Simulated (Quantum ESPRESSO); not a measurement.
**O K ELNES/XANES of NaHO (Cmcm) from DFT**

What does one-electron theory with a core hole give for the O K edge of NaHO (Cmcm)?

Program: Quantum ESPRESSO 7.5. Level of theory: X-ray absorption near-edge structure, plane-wave PAW PBEsol, one-electron final states by a Lanczos continued fraction. Results are calculated unless marked as measured.

## Step 1: Set-up

The structure is orthorhombic, space group Cmcm (No. 63). Conventional cell: a = 3.369 Å, b = 10.903 Å, c = 3.353 Å, α = 90.00°, β = 90.00°, γ = 90.00°. Na has 5 O at 2.28 to 2.40 Å nearest. Nearest to O lie 1 H at 0.97 Å and 5 Na at 2.28 to 2.40 Å. Nearest to H lie 1 O at 0.97 Å. Farther neighbours and most contacts between anions are not listed.

## Step 2: Ground state of the crystal

The ground state comes first: it tells whether the system has a gap, which decides how the excited electron is treated.

The PAW data sets are made with ld1.x, with reconstruction data.

File scf.in:

```
&control
   calculation='scf', prefix='x', pseudo_dir='../pp', outdir='tmp', tprnfor=.true.
/
&system
   ibrav=0, nat=6, ntyp=4, nbnd=20
   ecutwfc=62, ecutrho=360
   occupations='smearing', smearing='mv', degauss=0.015
/
&electrons
   conv_thr=6.0e-08, electron_maxstep=120
   mixing_beta=0.5
/
ATOMIC_SPECIES
Na 1.0 Na.pbesol-spnl-kjpaw.UPF
O3 1.0 O.pbesol-n-kjpaw.UPF
O 1.0 O.pbesol-n-kjpaw.UPF
H 1.0 H.pbesol-n-kjpaw.UPF
CELL_PARAMETERS angstrom
  1.68429369 -5.45125842 0.00000000
  1.68429369 5.45125842 0.00000000
  0.00000000 0.00000000 3.35314460
ATOMIC_POSITIONS crystal
Na   0.66068900 0.33931100 0.25000000
Na   0.33931100 0.66068900 0.75000000
O3   0.13047435 0.86952565 0.75000000
O    0.86952565 0.13047435 0.25000000
H    0.95804366 0.04195634 0.25000000
H    0.04195634 0.95804366 0.75000000
K_POINTS automatic
8 8 8 0 0 0
```

Command:

```
$ OMP_NUM_THREADS=1 mpirun --oversubscribe --bind-to none -np 4 pw.x -nk 4 -in scf.in > scf.out
```

Log:

```text
     [... banner and references ...]
using ibrav=0 with symmetry is DISCOURAGED, use correct ibrav instead

     G-vector sticks info
     --------------------

     Using Slab Decomposition

     bravais-lattice index     =            0
     lattice parameter (alat)  =      10.7819  a.u.
     unit-cell volume          =     415.5215 (a.u.)^3
     number of atoms/cell      =            6
     number of atomic types    =            4
     number of electrons       =        32.00
     number of Kohn-Sham states=           20
     kinetic-energy cutoff     =      62.0000  Ry
     charge density cutoff     =     360.0000  Ry
     scf convergence threshold =      6.0E-08
     mixing beta               =       0.5000
     number of iterations used =            8  plain     mixing
     Exchange-correlation= SLA  PW   PSX  PSC
                           (   1   4  10   8   0   0   0)

     celldm(1)=  10.781888  celldm(2)=   0.000000  celldm(3)=   0.000000
     celldm(4)=   0.000000  celldm(5)=   0.000000  celldm(6)=   0.000000

     crystal axes: (cart. coord. in units of alat)
               a(1) = (   0.295204  -0.955434   0.000000 )
               a(2) = (   0.295204   0.955434   0.000000 )
               a(3) = (   0.000000   0.000000   0.587701 )

     reciprocal axes: (cart. coord. in units 2 pi/alat)
               b(1) = (  1.693745 -0.523322  0.000000 )
               b(2) = (  1.693745  0.523322 -0.000000 )
               b(3) = ( -0.000000  0.000000  1.701546 )

     PseudoPot. #1 for Na:     Pseudo is Projector augmented-wave + core cor, Zval =  9.0

     ../pp/O.pbesol-n-kjpaw.UPF
     Pseudo is Projector augmented-wave + core cor, Zval =  6.0
     Shape of augmentation charge: PSQ
     Using radial grid of 1095 points,  4 beta functions with:
                l(1) =   0
                l(2) =   0
                l(3) =   1
                l(4) =   1
     Q(r) pseudized with 0 coefficients

     ../pp/O.pbesol-n-kjpaw.UPF
     Pseudo is Projector augmented-wave + core cor, Zval =  6.0
     Shape of augmentation charge: PSQ
     Using radial grid of 1095 points,  4 beta functions with:
                l(1) =   0
                l(2) =   0
                l(3) =   1
                l(4) =   1
     Q(r) pseudized with 0 coefficients

     ../pp/H.pbesol-n-kjpaw.UPF
     Pseudo is Projector augmented-wave, Zval =  1.0
     Shape of augmentation charge: PSQ
     Using radial grid of  929 points,  2 beta functions with:
                l(1) =   0
                l(2) =   0
     Q(r) pseudized with 0 coefficients

     atomic species   valence    mass     pseudopotential
     Na                9.00     1.00000     Na( 1.00)
     O3                6.00     1.00000     O ( 1.00)
     O                 6.00     1.00000     O ( 1.00)
     H                 1.00     1.00000     H ( 1.00)

      4 Sym. Ops. (no inversion) found ( 2 have fractional translation)

   Cartesian axes

     site n.     atom                  positions (alat units)
         1        Na     tau(   1) = (   0.2952038  -0.3070556   0.1469252  )
         2        Na     tau(   2) = (   0.2952038   0.3070556   0.4407757  )
         3        O3     tau(   3) = (   0.2952038   0.7061150   0.4407757  )
         4        O      tau(   4) = (   0.2952038  -0.7061150   0.1469252  )
         5        H      tau(   5) = (   0.2952038  -0.8752613   0.1469252  )
         6        H      tau(   6) = (   0.2952038   0.8752613   0.4407757  )

     number of k points=   105  Marzari-Vanderbilt smearing, width (Ry)=  0.0150

     Number of k-points >= 100: set verbosity='high' to print them.

     Dense  grid:    47903 G-vectors     FFT dimensions: (  72,  72,  40)

     Smooth grid:    27407 G-vectors     FFT dimensions: (  60,  60,  32)

     Initial potential from superposition of free atoms

     starting charge      31.9871, renormalised to      32.0000
     Starting wfcs are   20 randomized atomic wfcs
     Checking if some PAW data can be deallocated...

     per-process dynamical memory:    71.0 Mb

     Self-consistent Calculation

     iteration #  1     ecut=    62.00 Ry     beta= 0.50
     Davidson diagonalization with overlap
     ethr =  1.00E-02,  avg # of iterations =  6.2

     total energy              =    -301.41376499 Ry
     estimated scf accuracy    <       1.15361226 Ry

     iteration #  2     ecut=    62.00 Ry     beta= 0.50
     Davidson diagonalization with overlap
     ethr =  3.61E-03,  avg # of iterations =  4.5

     total energy              =    -301.76403496 Ry
     estimated scf accuracy    <       0.40995210 Ry

     iteration #  3     ecut=    62.00 Ry     beta= 0.50
     Davidson diagonalization with overlap
     ethr =  1.28E-03,  avg # of iterations =  1.8

     total energy              =    -301.79249527 Ry
     estimated scf accuracy    <       0.04175531 Ry

     iteration #  4     ecut=    62.00 Ry     beta= 0.50
     Davidson diagonalization with overlap
     ethr =  1.30E-04,  avg # of iterations =  4.8

     total energy              =    -301.82526348 Ry
     estimated scf accuracy    <       0.16565104 Ry

     iteration #  5     ecut=    62.00 Ry     beta= 0.50
     Davidson diagonalization with overlap
     ethr =  1.30E-04,  avg # of iterations =  4.7

     total energy              =    -301.84063571 Ry
     estimated scf accuracy    <       0.00908038 Ry

[...]
total energy              =    -301.84138081 Ry
[...]
iteration # 11     ecut=    62.00 Ry     beta= 0.50
     Davidson diagonalization with overlap
     ethr =  3.43E-09,  avg # of iterations =  4.2

     total energy              =    -301.84138145 Ry
     estimated scf accuracy    <       0.00000034 Ry

     iteration # 12     ecut=    62.00 Ry     beta= 0.50
     Davidson diagonalization with overlap
     ethr =  1.06E-09,  avg # of iterations =  1.2

     total energy              =    -301.84138143 Ry
     estimated scf accuracy    <       0.00000009 Ry

     iteration # 13     ecut=    62.00 Ry     beta= 0.50
     Davidson diagonalization with overlap
     ethr =  2.71E-10,  avg # of iterations =  4.2

     End of self-consistent calculation

     Number of k-points >= 100: set verbosity='high' to print the bands.

     the Fermi energy is     3.0132 ev

!    total energy              =    -301.84138147 Ry
     total all-electron energy =      -950.832119 Ry
     estimated scf accuracy    <          8.2E-09 Ry
     smearing contrib. (-TS)   =       0.00000000 Ry
     internal energy E=F+TS    =    -301.84138147 Ry

     The total energy is F=E-TS. E is the sum of the following terms:
     one-electron contribution =    -172.62277165 Ry
     hartree contribution      =     100.35638394 Ry
     xc contribution           =     -45.17396914 Ry
     ewald contribution        =    -137.54458934 Ry
     one-center paw contrib.   =     -46.85643528 Ry

     convergence has been achieved in  13 iterations

     Forces acting on atoms (cartesian axes, Ry/au):

     atom    1 type  1   force =    -0.00000000    0.00143944    0.00000000
     atom    2 type  1   force =    -0.00000000   -0.00144003    0.00000000
     atom    3 type  2   force =    -0.00000000   -0.01723977    0.00000000
     atom    4 type  3   force =     0.00000000    0.01724032    0.00000000
     atom    5 type  4   force =     0.00000000   -0.02058450    0.00000000
     atom    6 type  4   force =     0.00000000    0.02058454    0.00000000

     Total force =     0.038027     Total SCF correction =     0.000140

     XML data file, charge density, pseudopotentials, collected wavefunctions

=------------------------------------------------------------------------------=
   JOB DONE.
=------------------------------------------------------------------------------=
```

Elapsed: 90 s, on 4 MPI ranks of AMD EPYC 7571, shared host; peak memory 0.13 GiB.

Absorbing atoms carry a label of their own (element plus a letter or digit), as the spectrum program needs them as separate species.

The mesh shows a gap of 3.04 eV, so the hole is first treated in a charged cell, without the excited electron.

## Step 3: Spectrum without a core hole, 

Without a hole the spectrum is the empty density of states of the right symmetry on the absorber, weighted by matrix elements. It needs only the small cell and serves as the baseline.

File xspectra.in:

```
&input_xspectra
   calculation='xanes_dipole', edge='K'
   prefix='x', outdir='tmp', xiabs=2, xe0=3.3973
   xonly_plot=.false., x_save_file='xanes.sav'
   xniter=3000, xcheck_conv=20, xerror=0.005
   xcoordcrys=.false., xepsilon(1)=1, xepsilon(2)=0, xepsilon(3)=0
/
&plot
   xnepoint=413, xemin=-10, xemax=45, terminator=.true., cut_occ_states=.true.
   xgamma=0.4
/
&pseudos
   filecore='../O.wfc'
/
&cut_occ
   cut_desmooth=0.1, cut_stepl=0.05, cut_stepu=0.05, cut_ierror=1e-5
/
7 7 7 0 0 0
```

Command:

```
$ OMP_NUM_THREADS=1 mpirun --oversubscribe --bind-to none -np 4 xspectra.x -nk 4 -in xspectra.in > xspectra.out
```

Log:

```text
     [... banner and references ...]
Reading input_file

     calculation: xanes_dipole

     xepsilon  [cartesian coordinates]:   1.000000   0.000000   0.000000

     xonly_plot: FALSE
        => complete calculation: Lanczos + spectrum plot

     filecore (core-wavefunction file): ../O.wfc

     main plot parameters:
        cut_occ_states: TRUE
        gamma_mode:  constant
        -> using xgamma [eV]:  0.40
        xemin [eV]: -10.00
        xemax [eV]:  45.00
        xnepoint:  413
        xe0 [eV]:   3.397300 (energy zero read in input file)

[...]
okvan= T
        |   Norm of the initial Lanczos vector: 0.11380444E+00
[...]
!   => CONVERGED at iter    240 with error=  0.00348534
        |-------------------------------------------------------------
     [... 83 further k-points ...]
        ! k-point #    86:  ( 1.4518,  0.2990,  0.2431),  0.0058,   1
        |-------------------------------------------------------------
 okvan= T
        |   Norm of the initial Lanczos vector: 0.11380450E+00
[...]
|   Estimated error at iter    540:   0.00992930
        |   Estimated error at iter    560:   0.00694920
        !   => CONVERGED at iter    580 with error=  0.00487146
```

Wall time 12 min (4 MPI ranks); peak memory 0.1 GiB.

The run was cut off at its time limit.

The time allowed ran out, so this step gives no result.

## Step 4: Supercell without a hole, the energy reference

The photon energy needs a difference of total energies, so the cell and mesh of the coming hole run are first run without a hole.

File scf.in:

```
&control
   calculation='scf', prefix='x', pseudo_dir='../pp', outdir='tmp', tprnfor=.true.
/
&system
   ibrav=0, nat=12, ntyp=3, nbnd=36
   ecutwfc=62, ecutrho=360
   occupations='fixed'
/
&electrons
   conv_thr=1.2e-07, electron_maxstep=120
   mixing_beta=0.5
/
ATOMIC_SPECIES
Na 1.0 Na.pbesol-spnl-kjpaw.UPF
O 1.0 O.pbesol-n-kjpaw.UPF
H 1.0 H.pbesol-n-kjpaw.UPF
CELL_PARAMETERS angstrom
  3.36858739 0.00000000 3.35314460
  -3.36858739 0.00000000 3.35314460
  1.68429369 -5.45125842 0.00000000
ATOMIC_POSITIONS crystal
Na   0.29465550 0.95534450 0.32137800
Na   0.79465550 0.45534450 0.32137800
Na   0.70534450 0.04465550 0.67862200
Na   0.20534450 0.54465550 0.67862200
O    0.80976282 0.94023718 0.26094870
O    0.30976282 0.44023717 0.26094870
O    0.19023718 0.05976282 0.73905130
O    0.69023718 0.55976282 0.73905130
H    0.14597817 0.10402183 0.91608732
H    0.64597817 0.60402183 0.91608732
H    0.85402183 0.89597817 0.08391268
H    0.35402183 0.39597817 0.08391268
K_POINTS automatic
4 4 4 0 0 0
```

Command:

```
$ OMP_NUM_THREADS=1 mpirun --oversubscribe --bind-to none -np 4 pw.x -nk 4 -in scf.in > scf.out
```

Log:

```text
     [... banner and references ...]
[banner, memory and clock lines left out]
Found identity + (  0.5000 -0.5000  0.0000) symmetry
     This is a supercell, fractional translations are disabled
     using ibrav=0 with symmetry is DISCOURAGED, use correct ibrav instead

     G-vector sticks info

     bravais-lattice index     =            0
     lattice parameter (alat)  =       8.9819  a.u.
     unit-cell volume          =     831.0429 (a.u.)^3
     number of atoms/cell      =           12
[...]
Forces acting on atoms (cartesian axes, Ry/au):

     atom    1 type  1   force =    -0.00000005    0.00139964    0.00000069
     atom    2 type  1   force =     0.00000141    0.00139907   -0.00000049
     atom    3 type  1   force =     0.00000005   -0.00139964   -0.00000069
[...]
atom   11 type  3   force =     0.00000032    0.02064043   -0.00000015
     atom   12 type  3   force =     0.00000096    0.02064200    0.00000026

     Total force =     0.053655     Total SCF correction =     0.000547

     XML data file, charge density, pseudopotentials, collected wavefunctions
[key lines of the parts left out:]
!    total energy              =    -603.68275290 Ry
convergence has been achieved in  15 iterations
```

It took 2.1 min on 4 MPI ranks; peak memory 0.18 GiB.

Reference energy: -25873.460 eV with the cores included.

## Step 5: The atom with a core hole

The frozen core must hold the hole, so the absorber gets a data set of its own.

File O.pbesol-n-kjpaw-1sch.ld1.in:

```
&input
   title='O', zed=8., rel=1, iswitch=3, dft='PBESOL',
   config='1s1 2s2 2p5'
/
&inputp
   file_pseudopw='O.pbesol-n-kjpaw-1sch.UPF', author='',
   lpaw=.true.,
   pseudotype=3,
   lloc=-1,
   rcloc=1.1,
   which_augfun='PSQ',
   rmatch_augfun_nc=.true.,
   nlcc=.true.,
   new_core_ps=.true.,
   rcore=0.7,
   tm=.true.,
   zval=7,
   lgipaw_reconstruction=.true., use_paw_as_gipaw=.true.
/
4
2S  1  0  2.00  0.00  1.00  1.30  0.0
2S  1  0  0.00  1.00  1.00  1.30  0.0
2P  2  1  5.00  0.00  0.90  1.35  0.0
2P  2  1  0.00  0.05  0.90  1.35  0.0
```

Command:

```
$ ld1.x < O.pbesol-n-kjpaw-1sch.ld1.in > O.pbesol-n-kjpaw-1sch.ld1.out
```

Log:

```text
     [... banner and references ...]
PAW data will be used for GIPAW calculation
     --------------------------- All-electron run ----------------------------

     O
     scalar relativistic calculation

     atomic number is  8.00
     dft =PBESOL   lsd =0 sic =0 latt =0  beta=0.20 tr2=1.0E-14
     Exchange-correlation= PBESOL
                           (   1   4  10   8   0   0   0)
     mesh =1095 r(mesh) =  99.04343 a.u. xmin = -7.00 dx = 0.01250
     1 Ry =  13.60569312 eV, c = 137.03599908

     n l     nl                  e(Ry)          e(Ha)          e(eV)
     1 0     1S 1( 1.00)       -42.0918       -21.0459      -572.6886
     2 0     2S 1( 2.00)        -1.9341        -0.9671       -26.3152
     2 1     2P 1( 5.00)        -0.8492        -0.4246       -11.5534

     final scf error:  8.2E-15 reached in  21 iterations

     Etot =    -110.333738 Ry,     -55.166869 Ha,   -1501.166978 eV

     Ekin =     109.962805 Ry,      54.981402 Ha,    1496.120179 eV
     Encl =    -271.267939 Ry,    -135.633970 Ha,   -3690.788338 eV
     Eh   =      64.057535 Ry,      32.028767 Ha,     871.547163 eV
     Exc  =     -13.086138 Ry,      -6.543069 Ha,    -178.045982 eV

     normalization and overlap integrals

     s(1S/1S) =  1.000000  <r> =   0.1927  <r2> =    0.0500  r(max) =   0.1266
     s(1S/2S) = -0.000242
     s(2S/2S) =  1.000000  <r> =   1.0681  <r2> =    1.3914  r(max) =   0.8151
     s(2P/2P) =  1.000000  <r> =   1.0976  <r2> =    1.6046  r(max) =   0.7104

     ------------------------ End of All-electron run ------------------------

     --------------------- Generating PAW atomic setup --------------------

      Generating local potential from pseudized AE potential:
      Matching radius rcloc =   1.1000

[...]
(   1   4  10   8   0   0   0)
     mesh =1095 r(mesh) =  99.04343 a.u. xmin = -7.00 dx = 0.01250
     1 Ry =  13.60569312 eV, c = 137.03599908

     n l     nl                  e(Ry)          e(Ha)          e(eV)
[...]
final scf error:  8.2E-15 reached in  21 iterations

     Etot =    -110.333738 Ry,     -55.166869 Ha,   -1501.166978 eV

     Ekin =     109.962805 Ry,      54.981402 Ha,    1496.120179 eV
     Encl =    -271.267939 Ry,    -135.633970 Ha,   -3690.788338 eV
     Eh   =      64.057535 Ry,      32.028767 Ha,     871.547163 eV
     Exc  =     -13.086138 Ry,      -6.543069 Ha,    -178.045982 eV

     normalization and overlap integrals

     s(1S/1S) =  1.000000  <r> =   0.1927  <r2> =    0.0500  r(max) =   0.1266
     s(1S/2S) = -0.000242
     s(2S/2S) =  1.000000  <r> =   1.0681  <r2> =    1.3914  r(max) =   0.8151
     s(2P/2P) =  1.000000  <r> =   1.0976  <r2> =    1.6046  r(max) =   0.7104

     ------------------------ End of All-electron run ------------------------

     ---------------------- Testing the pseudopotential ----------------------

     O
     scalar relativistic calculation

     atomic number is  8.00   valence charge is  7.00
     dft = SLA  PW   PSX  PSC   lsd =0 sic =0 latt =0  beta=0.20 tr2=1.0E-14
     mesh =1095 r(mesh) =  99.04343 xmin = -7.00 dx = 0.01250

     n l     nl             e AE (Ry)        e PS (Ry)    De AE-PS (Ry)
     1 0     2S   1( 2.00)       -1.93413       -1.93414        0.00000
     2 1     2P   1( 5.00)       -0.84916       -0.84916        0.00001

     eps = 5.7E-15  iter =  4

     Etot =    -110.333738 Ry,     -55.166869 Ha,   -1501.166978 eV
     Etotps =   -51.199817 Ry,     -25.599909 Ha,    -696.609003 eV

     Ekin =      48.281940 Ry,      24.140970 Ha,     656.909256 eV
     Encl =    -128.188769 Ry,     -64.094385 Ha,   -1744.097059 eV
     Ehrt =      41.793146 Ry,      20.896573 Ha,     568.624721 eV
     Ecxc =     -13.086134 Ry,      -6.543067 Ha,    -178.045921 eV
     (Ecc =      -0.074215 Ry,      -0.037107 Ha,      -1.009745 eV)

     ---------------------- End of pseudopotential test ----------------------
```

Run time: 1.1 s. Hardware: 1 MPI rank; peak memory 0.12 GiB.

Removing the core electron and adding it to the valence shell costs the free atom 532.9 eV.

(Part 1 of 4 ends here.)

[Banner, clock and machine lines of the logs are left out without a mark of their own.]

[Logs are printed without paths, hosts, clocks, repeated set-up lines and the standing remarks that a program may print on its own settings, such as how far it seeks lower states.]

[Hosts, paths, dates, database ids (printed as entryN), source tags and the programs' standing remarks are cut or masked in the printed files.]

[Lists of maxima count a maximum above −3 eV only where it reaches 4 % of the highest in the window and stands out from its surroundings by 2 % of it (1.5 % where it reaches 55 %); shoulders and weaker maxima are passed over, and of the rest the first, up to two pre-edge ones and the few strongest are named.]
